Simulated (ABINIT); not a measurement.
## LiBr (Fm-3m): a self-consistent loop beyond G0W0, cycle by cycle

Aim: iterate the self-energy on LiBr (Fm-3m) and follow the gap from cycle to cycle.

Method: PBE and many-body steps on it, plane waves, in ABINIT 10.8.3.

### Step 1. The structure

It takes space group Fm-3m (No. 225, cubic). Conventional cell: a = 5.501 Å, b = 5.501 Å, c = 5.501 Å, α = 90.00°, β = 90.00°, γ = 90.00°. Nearest to Li lie 6 Br at 2.75 Å. Nearest to Br lie 6 Li at 2.75 Å. Farther neighbours and most contacts between anions are not listed.

The cell and positions come from the Crystallography Open Database and are kept as given unless a step says otherwise.

### Step 2. Empty states on the mesh, 4×4×4 mesh, 40 bands

This step: ABINIT 10.8.3; DFT, PBE, plane waves, norm-conserving pseudopotentials.

The sums over transitions need many empty states on a uniform mesh; this step solves for them.

run.abi

```
acell 3*1.0 Angstrom
rprim 
  0.000000000000 2.750650000000 2.750650000000
  2.750650000000 0.000000000000 2.750650000000
  2.750650000000 2.750650000000 0.000000000000
ntypat 2
znucl 3 35
natom 2
typat 1 2
xred 
  0.000000000000 0.000000000000 0.000000000000
  0.500000000000 0.500000000000 0.500000000000
pp_dirpath "pseudos"
pseudos "Li.upf, Br.upf"
ecut 33
ngkpt 4 4 4
nshiftk 1
shiftk 0 0 0
kptopt 1
chksymbreak 0
iscf -2
irdden 1
istwfk *1
nband 40
nbdbuf 4
tolwfr 1e-09
nstep 60
prtvol 0
indata_prefix "in"
outdata_prefix "out"
tmpdata_prefix "tmp"
```

The run is started by

```sh
OMP_NUM_THREADS=1 mpirun -n 4 abinit run.abi > log
```

Numbers of over 12 decimals in the logs are rounded to 6 here.

What it wrote:

```text
.Version 10.8.3 of ABINIT. v10.8.2 released Aug 2026.

 Symmetries : space group Fm -3 m (#225); Bravais cF (face-center cubic)
[... echo of the input left out ...]
== DATASET  1 ==================================================================
-   mpi_nproc: 4, omp_nthreads: 1 (-1 if OMP is not activated)

--- !DatasetInfo
iteration_state: {dtset: 1, }
dimensions: {natom: 2, nkpt: 8, mband: 40, nsppol: 1, nspinor: 1, nspden: 1, mpw: 2637, }
cutoff_energies: {ecut:  33.0, pawecutdg:  -1.0, }
[...]
1.25034    1.25034    1.25034    1.43374    1.43374    1.43374    1.48205    1.53480
   1.53480    1.70130    1.70130    1.70130    1.73116    1.73116    1.73116    1.73982
 prteigrs : prtvol=0 or 1, do not print more k-points.

== END DATASET(S) ==============================================================
================================================================================

 -outvars: echo values of variables after computation  --------
            nband          40
             nkpt           8
          spgroup         225
 [... the other variables as echoed above ...]

 Calculation completed.
```

The job ended after 5.5 s (4 MPI ranks of Arm Neoverse V1, shared host; peak memory 0.31 GiB; 22 s of CPU time).

Numbers from this step:

```
gap                                                           : 4.938 eV
k of the valence top                                          : 0, 0, 0
k of the conduction bottom                                    : 0, 0, 0
least direct gap                                              : 4.938 eV
k points computed                                             : 8
lowest point of the top converged band, above the valence top : 41.71 eV
```

On this mesh the gap is 4.938 eV.

The density comes from a self-consistent run that is not shown.

### Step 3. Screening, 4×4×4 mesh, 36 bands, screening to 108.8 eV

The RPA dielectric matrix is built and inverted for each q.

This step: RPA screening on PBE, plane waves, norm-conserving pseudopotentials.

Edit run.abi of step 2 so:

```diff
@@ -20,10 +20,11 @@
 chksymbreak 0
-iscf -2
-irdden 1
 istwfk *1
-nband 40
-nbdbuf 4
-tolwfr 1e-09
-nstep 60
-prtvol 0
+occopt 1
+irdwfk 1
+optdriver 3
+nband 36
+ecuteps 4
+inclvkb 2
+awtr 1
+symchi 1
 indata_prefix "in"
```

What it wrote:

```text
.Version 10.8.3 of ABINIT. v10.8.2 released Aug 2026.

 Symmetries : space group Fm -3 m (#225); Bravais cF (face-center cubic)
[... echo of the input left out ...]
== DATASET  1 ==================================================================
-   mpi_nproc: 4, omp_nthreads: 1 (-1 if OMP is not activated)

--- !DatasetInfo
iteration_state: {dtset: 1, }
dimensions: {natom: 2, nkpt: 8, mband: 36, nsppol: 1, nspinor: 1, nspden: 1, mpw: 2637, }
cutoff_energies: {ecut:  33.0, pawecutdg:  -1.0, }
electrons: {nelect:   1.00000000E+01, charge:   0.00000000E+00, occopt:   1.00000000E+00, tsmear:   1.00000000E-02, }

 SCREENING: Calculation of the susceptibility and dielectric matrices

 Based on a program developped by R.W. Godby, V. Olevano, G. Onida, and L. Reining.
 Incorporated in ABINIT by V. Olevano, G.-M. Rignanese, and M. Torrent.
.Using double precision arithmetic ; gwpc =  8

[... cell and pseudopotentials left out ...]
--------------------------------------------------------------------------------

 ==== K-mesh for the wavefunctions ====
 Number of points in the irreducible wedge :     8
[... list of points left out ...]
 Together with 48 symmetry operations and time-reversal symmetry
 yields    64 points in the full Brillouin Zone.

 ==== Q-mesh for the screening function ====
 Number of points in the irreducible wedge :     8
[... list of points left out ...]
 Together with 48 symmetry operations and time-reversal symmetry
 yields    64 points in the full Brillouin Zone.

 setmesh: FFT mesh size selected  =    25x   25x   25
          total number of points  =        15625

 vcoul_init : cutoff-mode = AUXILIARY_FUNCTION
 q-points for optical limit:   1
     1)      0.000010    0.000020    0.000030

- screening: taking advantage of time-reversal symmetry
- Maximum band index for partially occupied states nbvw = 5
- Remaining bands to be divided among processors   nbcw = 31
- Number of bands treated by each node ~7

 Number of electrons calculated from density =   10.0000; Expected =   10.0000
 average of density, n =  0.035601
 r_s =    1.8857
 omega_plasma =   18.2008 [eV]

 calculating chi0 at frequencies [eV] :
  1    0.000000E+00    0.000000E+00
  2    0.000000E+00    1.820075E+01

--------------------------------------------------------------------------------
  q-point number  1        q = ( 0.000000, 0.000000, 0.000000) [r.l.u.]
--------------------------------------------------------------------------------
[... chi0 elements left out ...]
 For q-point:  0.000010 0.000020 0.000030
  dielectric constant =   3.3374
  dielectric constant without local fields =   3.9480

  Average fulfillment of the sum rule on Im[epsilon] for q-point    1 :     63.00  [%]
[... wings left out ...]
  q-point number  2        q = ( 0.250000, 0.000000, 0.000000) [r.l.u.]
--------------------------------------------------------------------------------
[... chi0 elements left out ...]
  Average fulfillment of the sum rule on Im[epsilon] for q-point    2 :     81.53  [%]

 [... 6 further q-points ...]
```

Elapsed: 3.5 s, on 4 MPI ranks; peak memory 0.47 GiB.

This step gave:

| Quantity | Value |
| --- | --- |
| ε∞ with local fields, on this mesh, along the program's q direction | 3.337 |
| the same without local fields | 3.948 |
| plasma frequency | 18.20 eV |
| plane waves in the screening matrix | 113 |

Local fields lower ε∞ by 15 %. On a Γ-centred mesh this coarse the value itself is usually too large, while a short band sum pulls it down.

### Step 4. G0W0

The self-energy is evaluated for the states that the input lists, and the levels follow from it, in one-shot runs by the linearised quasiparticle equation.

This step: G0W0 on PBE, plane waves, norm-conserving pseudopotentials.

Edit run.abi of step 3 so:

```diff
@@ -23,8 +23,15 @@
 irdwfk 1
-optdriver 3
+optdriver 4
 nband 36
+gwcalctyp 0
+ecutsigx 33
+symsigma 1
+nkptgw 1
+kptgw 
+  0.0000000000 0.0000000000 0.0000000000
+bdgw 
+  3 9
 ecuteps 4
-inclvkb 2
-awtr 1
-symchi 1
+irdscr 1
+ppmodel 1
 indata_prefix "in"
```

What it wrote:

```text
.Version 10.8.3 of ABINIT. v10.8.2 released Aug 2026.

 Symmetries : space group Fm -3 m (#225); Bravais cF (face-center cubic)
[... echo of the input left out ...]
== DATASET  1 ==================================================================
-   mpi_nproc: 4, omp_nthreads: 1 (-1 if OMP is not activated)

--- !DatasetInfo
iteration_state: {dtset: 1, }
dimensions: {natom: 2, nkpt: 8, mband: 36, nsppol: 1, nspinor: 1, nspden: 1, mpw: 2637, }
cutoff_energies: {ecut:  33.0, pawecutdg:  -1.0, }
electrons: {nelect:   1.00000000E+01, charge:   0.00000000E+00, occopt:   1.00000000E+00, tsmear:   1.00000000E-02, }

 SIGMA: Calculation of the GW corrections

 Based on a program developped by R.W. Godby, V. Olevano, G. Onida, and L. Reining.
 Incorporated in ABINIT by V. Olevano, G.-M. Rignanese, and M. Torrent.
.Using double precision arithmetic ; gwpc =  8

[... cell and pseudopotentials left out ...]
--------------------------------------------------------------------------------

 ==== K-mesh for the wavefunctions ====
 Number of points in the irreducible wedge :     8
[... list of points left out ...]
 Together with 48 symmetry operations and time-reversal symmetry
 yields    64 points in the full Brillouin Zone.

 ==== Q-mesh for screening function ====
 Number of points in the irreducible wedge :     8
[... list of points left out ...]
 Together with 48 symmetry operations and time-reversal symmetry
 yields    64 points in the full Brillouin Zone.

 vcoul_init : cutoff-mode = AUXILIARY_FUNCTION
 q-points for optical limit:   1
     1)      0.000010    0.000020    0.000030
 setmesh: FFT mesh size selected  =    40x   40x   40
          total number of points  =        64000

 Number of electrons calculated from density =   10.0000; Expected =   10.0000
 average of density, n =  0.035601
 r_s =    1.8857
 omega_plasma =   18.2008 [eV]

 === KS Band Gaps ===
  >>>> For spin  1
   Minimum direct gap =   4.9381 [eV], located at k-point      :   0.0000  0.0000  0.0000
   Fundamental gap    =   4.9381 [eV], Top of valence bands at :   0.0000  0.0000  0.0000
                                       Bottom of conduction at :   0.0000  0.0000  0.0000
 SIGMA fundamental parameters:
 PLASMON POLE MODEL  1
 number of plane-waves for SigmaX                 2637
 number of plane-waves for SigmaC and W            113
 number of plane-waves for wavefunctions          2637
 number of bands                                    36
 number of independent spin polarizations            1
 number of spinorial components                      1
 number of k-points in IBZ                           8
 number of q-points in IBZ                           8
 number of symmetry operations                      48
 number of k-points in BZ                           64
 number of q-points in BZ                           64
 number of frequencies for dSigma/dE                 9
 frequency step for dSigma/dE [eV]                0.25
 number of omega for Sigma on real axis              0
 max omega for Sigma on real axis  [eV]           0.00
 zcut for avoiding poles [eV]                     0.10

 EPSILON^-1 parameters (SCR file):
 dimension of the eps^-1 matrix on file            113
 dimension of the eps^-1 matrix used               113
 number of plane-waves for wavefunctions          2637
 number of bands                                    36
 number of q-points in IBZ                           8
 number of frequencies                               2
 number of real frequencies                          1
 number of imag frequencies                          1

 matrix elements of self-energy operator (all in [eV])

 Perturbative Calculation

--- !SelfEnergy_ee
iteration_state: {dtset: 1, }
kpoint     : [   0.000,    0.000,    0.000, ]
spin       : 1
KS_gap     :    4.938
QP_gap     :    6.868
Delta_QP_KS:    1.930
data: !SigmaeeData |
     Band     E0 <VxcDFT>   SigX SigC(E0)      Z dSigC/dE  Sig(E)    E-E0       E
        3   0.621 -13.199 -16.749   2.272   0.811  -0.233 -14.235  -1.036  -0.415
        4   0.621 -13.199 -16.749   2.272   0.811  -0.233 -14.235  -1.036  -0.415
        5   0.621 -13.199 -16.749   2.272   0.811  -0.233 -14.235  -1.036  -0.415
        6   5.559  -8.498  -4.276  -3.162   0.842  -0.187  -7.605   0.893   6.453
        7  11.140  -8.410  -3.721  -3.349   0.833  -0.201  -7.294   1.116  12.256
        8  11.140  -8.410  -3.721  -3.349   0.833  -0.201  -7.294   1.116  12.256
        9  11.140  -8.410  -3.721  -3.349   0.833  -0.201  -7.294   1.116  12.256

== END DATASET(S) ==============================================================
================================================================================

 -outvars: echo values of variables after computation  --------
           etotal      0.0000000000E+00
            nband          36
             nkpt           8
          spgroup         225
 [... the other variables as echoed above ...]

 Calculation completed.
```

Wall time 2.4 s (4 MPI ranks); peak memory 0.14 GiB; 9.3 s of CPU time.

Numbers from this step:

```
G0W0 gap on the points computed              : 6.868 eV
starting gap on the mesh                     : 4.938 eV
k of the valence top                         : 0, 0, 0
k of the conduction bottom                   : 0, 0, 0
Z at the valence top                         : 0.811
Z at the conduction bottom                   : 0.842
least direct G0W0 gap on the computed points : 6.868 eV
```

The gap on the mesh goes from 4.94 eV to 6.87 eV, a correction of +1.93 eV.

### Step 5. Self-consistent COHSEX, cycle 1

This step: self-consistent COHSEX on PBE, plane waves, norm-conserving pseudopotentials.

Edit run.abi of step 4 so:

```diff
@@ -25,13 +25,27 @@
 nband 36
-gwcalctyp 0
+gwcalctyp 27
 ecutsigx 33
-symsigma 1
-nkptgw 1
+symsigma 0
+nkptgw 8
 kptgw 
   0.0000000000 0.0000000000 0.0000000000
+  0.2500000000 0.0000000000 0.0000000000
+  0.5000000000 0.0000000000 0.0000000000
+  0.2500000000 0.2500000000 0.0000000000
+  0.5000000000 0.2500000000 0.0000000000
+  -0.2500000000 0.2500000000 0.0000000000
+  0.5000000000 0.5000000000 0.0000000000
+  -0.2500000000 0.5000000000 0.2500000000
 bdgw 
-  3 9
+  1 15
+  1 15
+  1 15
+  1 15
+  1 15
+  1 15
+  1 15
+  1 15
 ecuteps 4
 irdscr 1
-ppmodel 1
+rhoqpmix 0.3
 indata_prefix "in"
```

What it wrote:

```text
.Version 10.8.3 of ABINIT. v10.8.2 released Aug 2026.

 Symmetries : space group Fm -3 m (#225); Bravais cF (face-center cubic)
[... echo of the input left out ...]
== DATASET  1 ==================================================================
-   mpi_nproc: 4, omp_nthreads: 1 (-1 if OMP is not activated)

--- !DatasetInfo
iteration_state: {dtset: 1, }
dimensions: {natom: 2, nkpt: 8, mband: 36, nsppol: 1, nspinor: 1, nspden: 1, mpw: 2637, }
cutoff_energies: {ecut:  33.0, pawecutdg:  -1.0, }
electrons: {nelect:   1.00000000E+01, charge:   0.00000000E+00, occopt:   1.00000000E+00, tsmear:   1.00000000E-02, }

 SIGMA: Calculation of the GW corrections

 Based on a program developped by R.W. Godby, V. Olevano, G. Onida, and L. Reining.
 Incorporated in ABINIT by V. Olevano, G.-M. Rignanese, and M. Torrent.
.Using double precision arithmetic ; gwpc =  8

[... cell and pseudopotentials left out ...]
--------------------------------------------------------------------------------

 ==== K-mesh for the wavefunctions ====
 Number of points in the irreducible wedge :     8
[... list of points left out ...]
 Together with 48 symmetry operations and time-reversal symmetry
 yields    64 points in the full Brillouin Zone.

 ==== Q-mesh for screening function ====
 Number of points in the irreducible wedge :     8
[... list of points left out ...]
 Together with 48 symmetry operations and time-reversal symmetry
 yields    64 points in the full Brillouin Zone.

 vcoul_init : cutoff-mode = AUXILIARY_FUNCTION
 q-points for optical limit:   1
     1)      0.000010    0.000020    0.000030
 setmesh: FFT mesh size selected  =    40x   40x   40
          total number of points  =        64000

 Number of electrons calculated from density =   10.0000; Expected =   10.0000
[...]
QP_gap     :   10.802
Delta_QP_KS:    3.421
data: !SigmaeeData |
     Band     E_DFT   <VxcDFT>   E(N-1)  <Hhartree>   SigX  SigC[E(N-1)]    Z     dSigC/dE  Sig[E(N)]  DeltaE  E(N)_pert E(N)_diago
[...]
--- !SelfEnergy_ee
iteration_state: {dtset: 1, }
kpoint     : [  -0.250,    0.500,    0.250, ]
spin       : 1
KS_gap     :    9.153
QP_gap     :   12.709
Delta_QP_KS:    3.556
data: !SigmaeeData |
     Band     E_DFT   <VxcDFT>   E(N-1)  <Hhartree>   SigX  SigC[E(N-1)]    Z     dSigC/dE  Sig[E(N)]  DeltaE  E(N)_pert E(N)_diago
[...]
14    21.697    -8.167    21.697    29.864    -2.126    -5.453     1.000     0.000    -7.579     0.588    22.285    22.294
       15    21.697    -8.167    21.697    29.864    -2.126    -5.453     1.000     0.000    -7.579     0.588    22.285    22.295

 New Fermi energy :        5.072589E-02 Ha ,    1.380322E+00 eV
 New Exchange energy :    -4.050858E+00 Ha ,   -1.102295E+02 eV

 === QP Band Gaps ===
  >>>> For spin  1
   Minimum direct gap =   7.9725 [eV], located at k-point      :   0.0000  0.0000  0.0000
   Fundamental gap    =   7.9725 [eV], Top of valence bands at :   0.0000  0.0000  0.0000
                                       Bottom of conduction at :   0.0000  0.0000  0.0000

 writing QP data on file : out_QPS

 Convergence of QP corrections
 >>>>> For spin  1 <<<<<
.  kptgw no:  1; Maximum DeltaE = ( -10.004   0.000) for band index:  1
.  kptgw no:  2; Maximum DeltaE = ( -10.004   0.000) for band index:  1
.  kptgw no:  3; Maximum DeltaE = ( -10.005   0.000) for band index:  1
[...]
.  kptgw no:  7; Maximum DeltaE = ( -10.003   0.000) for band index:  1
.  kptgw no:  8; Maximum DeltaE = ( -10.004   0.000) for band index:  1

== END DATASET(S) ==============================================================
================================================================================

 -outvars: echo values of variables after computation  --------
           etotal      0.0000000000E+00
            nband          36
             nkpt           8
          spgroup         225
 [... the other variables as echoed above ...]

 Calculation completed.
```

Elapsed: 18 s, on 4 MPI ranks; peak memory 1 GiB; 73 s of CPU time.

Numbers from this step:

| Property | Result |
| --- | --- |
| quasiparticle gap on the mesh | 7.973 eV |
| gap of the density functional on the mesh | 4.938 eV |
| k of the valence top | 0, 0, 0 |
| k of the conduction bottom | 0, 0, 0 |
| Z at the valence top | 1 |
| Z at the conduction bottom | 1 |
| least direct quasiparticle gap on the computed points | 7.973 eV |

Against G0W0 in ABINIT (4×4×4 mesh, 36 bands, screening to 108.8 eV, Godby-Needs plasmon pole), the gap moves by +1.105 eV.

(Continued in part 2 of 4.)

[Paths, hosts, dates, memory and timing lines, banners, echoed tables and standing remarks are left out of the program output.]

[Logs are printed without paths, hosts, clocks, repeated set-up lines and the standing remarks that a program may print on its own settings, such as how far it seeks lower states.]

[Runs of the session that timed out or met a known fault of the program may be left out.]

[Hosts, paths, dates, database ids (printed as entryN), source tags and the programs' standing remarks are cut or masked in the printed files.]

[G0W0 gaps are taken among the corrected bands and points alone; a level outside them can change the order at an edge.]

[Where the unnamed code stands beside ABINIT at settings called matched, ABINIT's density can come from a denser mesh and the files from another edition; pairs whose starting gaps differed by over 0.03 eV were left out, so agreement reads better than it is.]
